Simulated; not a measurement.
## Charge state −1 of Br_O in MgO (Fm-3m)

How does the lattice of MgO (Fm-3m) respond to Br_O at charge −1, and which states lie at the filling edge? The model is a cell of 54 host atoms with 1 O taken out and 1 Br put in.

Program: an electronic-structure code. Level of theory: plane-wave PAW DFT, r2SCAN; relaxation and single points of a defect supercell at fixed charge in a uniform background. Results are calculated unless marked as measured.

## Step 1: Set-up

The cell holds 54 atoms: 27 Mg, 26 O and 1 Br. Cell: a = 8.925 Å, b = 8.925 Å, c = 8.925 Å, α = 60.0°, β = 60.0°, γ = 60.0°. It derives from MgO (space group Fm-3m). Nearest the centre at fractional (0.500, 0.500, 0.500): Br28 at 0.00 Å, Mg51 at 2.10 Å, Mg47 at 2.10 Å, Mg35 at 2.10 Å, Mg45 at 2.10 Å, Mg29 at 2.10 Å, Mg33 at 2.10 Å, O30 at 2.98 Å. The cell carries charge −1.

The host's dielectric constants go in as inputs: 3.24 for the electrons alone, 10.37 with the ions, from a response run on this crystal (DFPT, PBEsol) at that run's own cell.

The cell's shortest repeat is 8.9 Å.

## Step 2: Relaxation, r2SCAN

Each atom starts 0.05 Å or so off its site in a random direction: a symmetric start keeps its symmetry, and would miss off-centre moves and Jahn–Teller distortions. Forces are taken at one point at (¼, ¼, ¼). The cell holds 1 electron more than the neutral one, with a uniform background that keeps it neutral on the whole.

Input file qm1.relax/input.yaml:

```yaml
crystal:
  lattice:
    - [0.0, 6.31124291, 6.31124291]
    - [6.31124291, 0.0, 6.31124291]
    - [6.31124291, 6.31124291, 0.0]
  atoms:
    - { symbol: Mg, position: [0.0, 0.0, 0.0] }
    - { symbol: O, position: [0.16666667, 0.16666667, 0.16666667] }
    - { symbol: Mg, position: [0.0, 0.0, 0.33333333] }
    - { symbol: O, position: [0.16666667, 0.16666667, 0.5] }
    - { symbol: Mg, position: [0.0, 0.0, 0.66666667] }
    - { symbol: O, position: [0.16666667, 0.16666667, 0.83333333] }
    - { symbol: Mg, position: [0.0, 0.33333333, 0.0] }
    - { symbol: O, position: [0.16666667, 0.5, 0.16666667] }
    - { symbol: Mg, position: [0.0, 0.33333333, 0.33333333] }
    - { symbol: O, position: [0.16666667, 0.5, 0.5] }
    - { symbol: Mg, position: [0.0, 0.33333333, 0.66666667] }
    - { symbol: O, position: [0.16666667, 0.5, 0.83333333] }
    - { symbol: Mg, position: [0.0, 0.66666667, 0.0] }
    - { symbol: O, position: [0.16666667, 0.83333333, 0.16666667] }
    - { symbol: Mg, position: [0.0, 0.66666667, 0.33333333] }
    - { symbol: O, position: [0.16666667, 0.83333333, 0.5] }
    - { symbol: Mg, position: [0.0, 0.66666667, 0.66666667] }
    - { symbol: O, position: [0.16666667, 0.83333333, 0.83333333] }
    - { symbol: Mg, position: [0.33333333, 0.0, 0.0] }
    - { symbol: O, position: [0.5, 0.16666667, 0.16666667] }
    - { symbol: Mg, position: [0.33333333, 0.0, 0.33333333] }
    - { symbol: O, position: [0.5, 0.16666667, 0.5] }
    - { symbol: Mg, position: [0.33333333, 0.0, 0.66666667] }
    - { symbol: O, position: [0.5, 0.16666667, 0.83333333] }
    - { symbol: Mg, position: [0.33333333, 0.33333333, 0.0] }
    - { symbol: O, position: [0.5, 0.5, 0.16666667] }
    - { symbol: Mg, position: [0.33333333, 0.33333333, 0.33333333] }
    - { symbol: Br, position: [0.5, 0.5, 0.5] }
    - { symbol: Mg, position: [0.33333333, 0.33333333, 0.66666667] }
    - { symbol: O, position: [0.5, 0.5, 0.83333333] }
    - { symbol: Mg, position: [0.33333333, 0.66666667, 0.0] }
    - { symbol: O, position: [0.5, 0.83333333, 0.16666667] }
    - { symbol: Mg, position: [0.33333333, 0.66666667, 0.33333333] }
    - { symbol: O, position: [0.5, 0.83333333, 0.5] }
    - { symbol: Mg, position: [0.33333333, 0.66666667, 0.66666667] }
    - { symbol: O, position: [0.5, 0.83333333, 0.83333333] }
    - { symbol: Mg, position: [0.66666667, 0.0, 0.0] }
    - { symbol: O, position: [0.83333333, 0.16666667, 0.16666667] }
    - { symbol: Mg, position: [0.66666667, 0.0, 0.33333333] }
    - { symbol: O, position: [0.83333333, 0.16666667, 0.5] }
    - { symbol: Mg, position: [0.66666667, 0.0, 0.66666667] }
    - { symbol: O, position: [0.83333333, 0.16666667, 0.83333333] }
    - { symbol: Mg, position: [0.66666667, 0.33333333, 0.0] }
    - { symbol: O, position: [0.83333333, 0.5, 0.16666667] }
    - { symbol: Mg, position: [0.66666667, 0.33333333, 0.33333333] }
    - { symbol: O, position: [0.83333333, 0.5, 0.5] }
    - { symbol: Mg, position: [0.66666667, 0.33333333, 0.66666667] }
    - { symbol: O, position: [0.83333333, 0.5, 0.83333333] }
    - { symbol: Mg, position: [0.66666667, 0.66666667, 0.0] }
    - { symbol: O, position: [0.83333333, 0.83333333, 0.16666667] }
    - { symbol: Mg, position: [0.66666667, 0.66666667, 0.33333333] }
    - { symbol: O, position: [0.83333333, 0.83333333, 0.5] }
    - { symbol: Mg, position: [0.66666667, 0.66666667, 0.66666667] }
    - { symbol: O, position: [0.83333333, 0.83333333, 0.83333333] }
  host:
    repeats: [3, 3, 3]
    atoms:
      - { symbol: Mg, position: [0.0, 0.0, 0.0] }
      - { symbol: O, position: [0.5, 0.5, 0.5] }
total_charge: -1
basis:
  ecutwfc: 500
  xc_grid: 2
hamiltonian:
  xc: r2scan
  pseudopotentials: { kind: paw, paw: { folder: soft_1 } }
kpoints:
  mp_grid: { grid: [1, 1, 1], shift: [0.25, 0.25, 0.25] }
scf:
  occupations: { method: fixed }
  max_iter: 80
output:
  forces: true
  charged_corrections:
    epsilon: 3.24
    static_epsilon: 10.37
    defect_position: [0.5, 0.5, 0.5]
relax:
  f_tol: 0.02
  max_steps: 80
  random_displacement: { amplitude: 0.05, seed: 2793 }
checkpoint:
  write: "../qm1.relax.run"
  compress: false
  write_wavefunctions: true
  write_every: 100000
```

The run is started by

```
$ dft run input.yaml --threads 4 --pin off --max-ram 7536MiB --backend cpu --events-out ev --progress --plain --runs-dir out
```

Numbers of over 12 decimals in the logs are rounded to 6 here.

What it wrote:

```text
[... repeated set-up lines and file paths are left out, and long positions are rounded to six places ...]
Engine: dft, aarch64-unknown-linux-gnu
Pseudopotentials: kind: paw
Pseudopotential: Mg, paw, valence charge 10, recommended cutoff 500 eV (meta_gga), soft_1/Mg.paw
Pseudopotential: O, paw, valence charge 6, recommended cutoff 500 eV (meta_gga), soft_1/O.paw
Pseudopotential: Br, paw, valence charge 7, recommended cutoff 500 eV (meta_gga), soft_1/Br.paw
Functional definition: r2SCAN
  parameter k0 = 0.174
  parameter k1 = 0.065
  parameter a1 = 4.9479
  exchange = r2scan_x(k0 = k0, k1 = k1, a1 = a1)
  correlation = r2scan_c
Crystal: 54 atoms, lattice volume = 502.776 Å³
Basis set: ecut = 500 eV, 12675 PW (Γ), exchange–correlation on 144×144×144 points (8 copies of the dense FFT grid, shifted against one another)
Bands: 271, of which v1, the nominal top of the filled ones, is band 217 counted from 1 (216 counted from 0)
Symmetry: 1 space group operations
k-points: 1
Non-local potential: Mg, projectors of the file, l = 0: 3, l = 1: 2, l = 2: 1
Non-local potential: O, projectors of the file, l = 0: 2, l = 1: 2, l = 2: 1
Non-local potential: Br, projectors of the file, l = 0: 2, l = 1: 2, l = 2: 2
PAW form: soft (Blöchl's): semilocal exchange-correlation on the pseudo side does not see the compensation charge
PAW frozen core: Mg, regenerated for the run's functional (the file was generated under x = pbe(κ = 0.804, μ = 0.219515), c = pbe(β = 0.066725))
PAW frozen core: O, regenerated for the run's functional (the file was generated under x = pbe(κ = 0.804, μ = 0.219515), c = pbe(β = 0.066725))
PAW frozen core: Br, regenerated for the run's functional (the file was generated under x = pbe(κ = 0.804, μ = 0.219515), c = pbe(β = 0.066725))
PAW one-centre angular grid: Mg, 302 points (default); XC on 224 Gauss nodes
PAW one-centre angular grid: O, 302 points (default); XC on 160 Gauss nodes
PAW one-centre angular grid: Br, 302 points (default); XC on 160 Gauss nodes
Initial density: superposition of atomic densities (chi_scale 0.1, normalization cell, long waves kept (reshape's long-wave potential 0.07 eV rms))
Initial wavefunctions: pseudopotential atomic-orbital guess
Functional: x = r2scan, c = r2scan; τ floored in thin density (d = 2e-4 eV/Å³)
SCF iter   1: F=—  HF=-69639.021416 eV  |F-HF|=—  |Δ(HF+E_count)|=         —  Δρ=7.25e-2  dr2=1.45e1  dr2_τ=1.92e0  ethr=3.10e-3  ⟨swp⟩=6.0  Hψ=789  notcnv=0  defer=51
preconditioner: auto → Resta (q_TF=auto, 2.662 Å⁻¹)  ε∞=3.1  [insulator: Δε(μ)=1.568 eV  Ē_g=17.020 eV  n_scr=168 (ndim 8)  ℏωp=24.5 eV  f_vac=0.000  ε∞_Penn≈3.1]
SCF iter   2: F=—  HF=-69645.924867 eV  |F-HF|=—  |Δ(HF+E_count)|=    6.90e0  Δρ=3.72e-2  dr2=4.42e0  dr2_τ=2.26e-1  ethr=3.10e-3  ⟨swp⟩=2.0  Hψ=484  notcnv=0  defer=51
SCF iter   3: F=—  HF=-69649.044117 eV  |F-HF|=—  |Δ(HF+E_count)|=    3.12e0  Δρ=9.13e-3  dr2=2.12e-1  dr2_τ=3.10e-2  ethr=1.02e-3  ⟨swp⟩=4.0  Hψ=419  notcnv=0  defer=51
SCF iter   4: F=—  HF=-69649.204957 eV  |F-HF|=—  |Δ(HF+E_count)|=   1.61e-1  Δρ=3.05e-3  dr2=3.86e-2  dr2_τ=5.06e-3  ethr=4.89e-5  ⟨swp⟩=2.0  Hψ=401  notcnv=0  defer=52
SCF iter   5: F=—  HF=-69649.202137 eV  |F-HF|=—  |Δ(HF+E_count)|=   2.82e-3  Δρ=7.27e-4  dr2=1.46e-3  dr2_τ=1.45e-4  ethr=8.90e-6  ⟨swp⟩=3.0  Hψ=332  notcnv=0  defer=52
SCF iter   6: F=—  HF=-69649.204889 eV  |F-HF|=—  |Δ(HF+E_count)|=   2.75e-3  Δρ=2.16e-4  dr2=1.56e-4  dr2_τ=1.95e-5  ethr=3.36e-7  ⟨swp⟩=2.0  Hψ=332  notcnv=0  defer=52
SCF iter   7: F=-69649.204903 eV  HF=-69649.204899 eV  |F-HF|=4.07e-6  |Δ(HF+E_count)|=   1.01e-5  Δρ=5.59e-5  dr2=8.48e-6  dr2_τ=1.20e-6  ethr=2.30e-9  ⟨swp⟩=3.0  Hψ=930  notcnv=0
SCF 1 converged in 7 iterations: F = -69649.204903 eV  dr2 = 8.48e-6
  greatest PAW one-centre occupation: 1.000 electrons in one spin orbital (limit 2), on the Mg atom at site 46 (counted from 0), in its partial waves of l = 0
relax step   1: F+E_penalty+E_count = -69649.20490305 eV  Δ(F+E_penalty+E_count) = +0.000e0 eV  max|allowed force component| = 8.147e0 eV/Å  Δτ_max = 0.0000 Å  (7 SCF iters, dr2 threshold 1.00e-5 eV, accepted)
[... the SCF cycles and remarks between the steps are left out from here to the last step ...]
relax step   2: F+E_penalty+E_count = -69654.56522139 eV  Δ(F+E_penalty+E_count) = -5.360e0 eV  max|allowed force component| = 2.195e0 eV/Å  Δτ_max = 0.1997 Å  (6 SCF iters, dr2 threshold 1.00e-4 eV, accepted)
relax step   3: F+E_penalty+E_count = -69655.33733944 eV  Δ(F+E_penalty+E_count) = -7.721e-1 eV  max|allowed force component| = 9.956e-2 eV/Å  Δτ_max = 0.1065 Å  (6 SCF iters, dr2 threshold 1.00e-4 eV, accepted)
relax step   4: F+E_penalty+E_count = -69655.34616722 eV  Δ(F+E_penalty+E_count) = -8.828e-3 eV  max|allowed force component| = 4.072e-2 eV/Å  Δτ_max = 0.0118 Å  (6 SCF iters, dr2 threshold 6.20e-7 eV, accepted)
SCF iter   1: F=—  HF=-69655.346416 eV  |F-HF|=—  |Δ(HF+E_count)|=         —  Δρ=3.23e-4  dr2=2.48e-4  dr2_τ=2.95e-3  ethr=6.49e-7  ⟨swp⟩=5.0  Hψ=487  notcnv=0  defer=52
SCF iter   2: F=—  HF=-69655.346495 eV  |F-HF|=—  |Δ(HF+E_count)|=   7.92e-5  Δρ=1.72e-4  dr2=6.85e-5  dr2_τ=7.79e-6  ethr=5.72e-8  ⟨swp⟩=2.0  Hψ=399  notcnv=0  defer=50
SCF iter   3: F=—  HF=-69655.347105 eV  |F-HF|=—  |Δ(HF+E_count)|=   6.10e-4  Δρ=3.06e-5  dr2=2.42e-6  dr2_τ=7.13e-7  ethr=1.58e-8  ⟨swp⟩=2.0  Hψ=442  notcnv=0  defer=45
SCF iter   4: F=—  HF=-69655.347107 eV  |F-HF|=—  |Δ(HF+E_count)|=   1.84e-6  Δρ=1.08e-5  dr2=2.46e-7  dr2_τ=3.40e-8  ethr=5.58e-10  ⟨swp⟩=2.0  Hψ=432  notcnv=0  defer=45
SCF iter   5: F=-69655.347107 eV  HF=-69655.347107 eV  |F-HF|=2.67e-8  |Δ(HF+E_count)|=   1.98e-7  Δρ=4.57e-6  dr2=7.33e-8  dr2_τ=8.34e-9  ethr=2.30e-11  ⟨swp⟩=4.0  Hψ=807  notcnv=0
SCF 5 converged in 5 iterations: F = -69655.347107 eV  dr2 = 7.33e-8
relax step   5: F+E_penalty+E_count = -69655.34710679 eV  Δ(F+E_penalty+E_count) = -9.396e-4 eV  max|allowed force component| = 4.846e-3 eV/Å  Δτ_max = 0.0033 Å  (5 SCF iters, accepted)
NSCF: frozen V_eff on 1 k-points
the band table was solved once a step of the walk had ended and its energy, with any forces and stress, was formed, with the checks that follow a solve (1120 applications of the Hamiltonian). They found nothing against the state; [...]
iter 1 solved again at ethr=1.68e-11 eV; its pass at ethr=3.10e-3 eV (dr2=7.30e-8 eV) is discarded
SCF iter   1: F=—  HF=-69655.347107 eV  |F-HF|=—  |Δ(HF+E_count)|=         —  Δρ=4.57e-6  dr2=7.32e-8  dr2_τ=8.33e-9  ethr=1.68e-11  ⟨swp⟩=1.0  Hψ=753  notcnv=0
SCF iter   2: F=-69655.347107 eV  HF=-69655.347107 eV  |F-HF|=5.31e-9  |Δ(HF+E_count)|=   1.32e-9  Δρ=1.61e-6  dr2=8.28e-9  dr2_τ=1.55e-9  ethr=1.68e-11  ⟨swp⟩=3.0  Hψ=601  notcnv=0
SCF 6 converged in 2 iterations: F = -69655.347107 eV  dr2 = 8.28e-9
NSCF: frozen V_eff on 1 k-points
the band table was solved once a step of the walk had ended and its energy, with any forces and stress, was formed, with the checks that follow a solve (794 applications of the Hamiltonian). They found nothing against the state; [...]
SCF converged after 2 iterations
Free energy (F): -69655.347107 eV
Harris-Foulkes:  -69655.347107 eV  (|F-HF|=5.31e-9)
Internal energy: -69655.347107 eV  (E = F + TS)
E sigma→0 (E₀):  -69655.347107 eV
Fermi energy:    14.223641 eV
--- Per-component energies (eV) ---
  E_band       = -8267.929754
  E_kinetic    = 6616.806433
  E_local      = -45689.107964  (includes V_loc(G=0)·N_el)
  E_nonlocal   = 6668.344509
  E_hartree    = 15256.688002
  E_xc         = -2801.278168
  E_vxc        = -3889.107094  (∫ρ·V_xc dr)
  E_paw        = -14836.278334  (= ΣΔE_a)
  E_vpaw       = -2733.476382  (= ΣTr[D̂ρ^β])
  E_aug_tail   = 0.007016  (compensation charges beyond the density's cutoff)
  E_vtau       = 245.228013  (kinetic-family band-sum trace: ∫τ·v_τ [+ j·A + Jᵃ·Aᵃ] dr)
  E_ewald      = -34868.832320
  E_core_change = -1.696280  (= ΣΔE_core)
  E_smearing   = -0.000000  (= −TS)
  E_closure    = -0.000000  (closes the sum)
  E_deformation_potential = -18.691863  (in the stress; not in F)
  Σ components = -69655.347107   (vs F -69655.347107, Δ=0.00e0)
--- Forces (eV/Å), atoms counted from 1 ---
  atom   1  Mg    -0.00217485     0.00045424     0.00108468
  atom   2  O     -0.00132905     0.00009696     0.00099140
  [... 9 atoms left out ...]
  atom  12  O     -0.00139978     0.00027980    -0.00096226
  [... 15 atoms left out ...]
  atom  28  Br    -0.00067976    -0.00011360    -0.00086465
  atom  29  Mg    -0.00030369    -0.00107067    -0.00060303
  atom  30  O     -0.00033484     0.00081916     0.00006034
  [... 1 atom left out ...]
  atom  32  O      0.00127746     0.00154950     0.00063635
  atom  33  Mg    -0.00102790    -0.00120816    -0.00166890
  [... 1 atom left out ...]
  atom  35  Mg     0.00382248     0.00038699     0.00069318
  [... 9 atoms left out ...]
  atom  45  Mg    -0.00103088     0.00015301     0.00140778
  [... 1 atom left out ...]
  atom  47  Mg    -0.00004810     0.00115325     0.00314619
  [... 3 atoms left out ...]
  atom  51  Mg    -0.00051131     0.00261975     0.00068010
  [... 3 atoms left out ...]
  max |Σ_I F_I| component: 1.20e-2 eV/Å
--- Charged-cell corrections in eV (Makov–Payne, q = -1.000 e, ε = 10.370) ---
  F (periodic)     = -69655.347107  (uncorrected; the corrections below are reported, never added to it)
  E_corr1          = +0.252188  (monopole, q²α_M/2εL)
  F Makov-Payne    = -69655.094919  (F + E_corr1; no measured alignment; for a localised charge, not one spread in a band: unchecked)
  no potential alignment in this run, which stands beside a crystal: run the host's input off dft write-host-input, and read the two finished runs by dft place-levels (neither reads a slab, a wire or a sheet, whose cell leaves a vacuum)
--- Band table (eV) ---
  k-point 0: bands = ["-67.1742", "-67.1740", "-67.1732", "-67.1731", [... 263 left out ...] "21.4997", "21.5606", "21.6790", "21.7581"]
--- Relaxed structure (5 steps of the walk, 5 accepted, 0 SCFs on fresh bases) ---
  F+E_penalty+E_count = -69655.34710679 eV   max|allowed force component| = 4.846e-3 eV/Å
  atoms:
    - { symbol: Mg, position: [-3.129424172032072e-5, 4.4488838704317176e-5, -0.000211] }
    - { symbol: O, position: [0.166328, 0.166411, 0.166143] }
    [... 9 atoms left out ...]
    - { symbol: O, position: [0.165664, 0.500067, 0.834061] }
    [... 15 atoms left out ...]
    - { symbol: Br, position: [0.499979, 0.500050, 0.499786] }
    - { symbol: Mg, position: [0.313299, 0.313391, 0.686425] }
    - { symbol: O, position: [0.500021, 0.500096, 0.833967] }
    [... 1 atom left out ...]
    - { symbol: O, position: [0.499973, 0.834333, 0.165463] }
    - { symbol: Mg, position: [0.313308, 0.686707, 0.313125] }
    [... 1 atom left out ...]
    - { symbol: Mg, position: [0.313310, 0.686695, 0.686446] }
    [... 9 atoms left out ...]
    - { symbol: Mg, position: [0.686593, 0.313381, 0.313134] }
    [... 1 atom left out ...]
    - { symbol: Mg, position: [0.686618, 0.313364, 0.686469] }
    [... 3 atoms left out ...]
    - { symbol: Mg, position: [0.686621, 0.686728, 0.313110] }
    [... 3 atoms left out ...]
```

Wall time 66 s (4 threads of Arm Neoverse V1, shared host); peak memory 1.5 GiB.

Relaxation path:

```
step  energy less that of the first step (eV)  largest force component (eV/Å)
   1                                   0.0000                          8.1469
   2                                  -5.3603                          2.1951
   3                                  -6.1324                          0.0996
   4                                  -6.1413                          0.0407
   5                                  -6.1422                          0.0048
```

The atoms that moved most (Å, from the sites as typed, ahead of the random displacement):

```
atom      dx      dy      dz  length
Mg47   0.000   0.252   0.000   0.252
Mg51   0.000   0.000   0.252   0.252
Mg29   0.000   0.000  -0.252   0.252
Mg35   0.252   0.000   0.000   0.252
Mg33   0.000  -0.252   0.000   0.252
Mg45  -0.252   0.000   0.000   0.252
 O42   0.000   0.060   0.000   0.060
 O50   0.000   0.000   0.060   0.060
```

The largest force component ends at 0.0048 eV/Å, within the tolerance of 0.02 eV/Å. The energy fell by 6.14 eV, counted from the randomly displaced start.

Neighbours of Br28 at the end:

```
atom  distance (Å)
Mg35         2.356
Mg51         2.356
Mg47         2.356
Mg45         2.356
Mg33         2.356
Mg29         2.356
 O46         2.983
 O30         2.983
 O34         2.983
 O26         2.983
 O10         2.983
 O22         2.983
 O44         2.984
 O12         2.984
 O40         2.984
 O24         2.984
```

[end of part 1 of 2]

[Logs are printed without paths, hosts, clocks, repeated set-up lines and the standing remarks that a program may print on its own settings, such as how far it seeks lower states.]

[Hosts, paths, dates, database ids (printed as entryN), source tags and the programs' standing remarks are cut or masked in the printed files.]

[A defect's name tells the site on which it was built; relaxed atoms can leave that site.]

[For some hosts the program warned that the k-mesh of the response run may be too coarse for force constants and the static dielectric constant; such warnings are not shown here.]
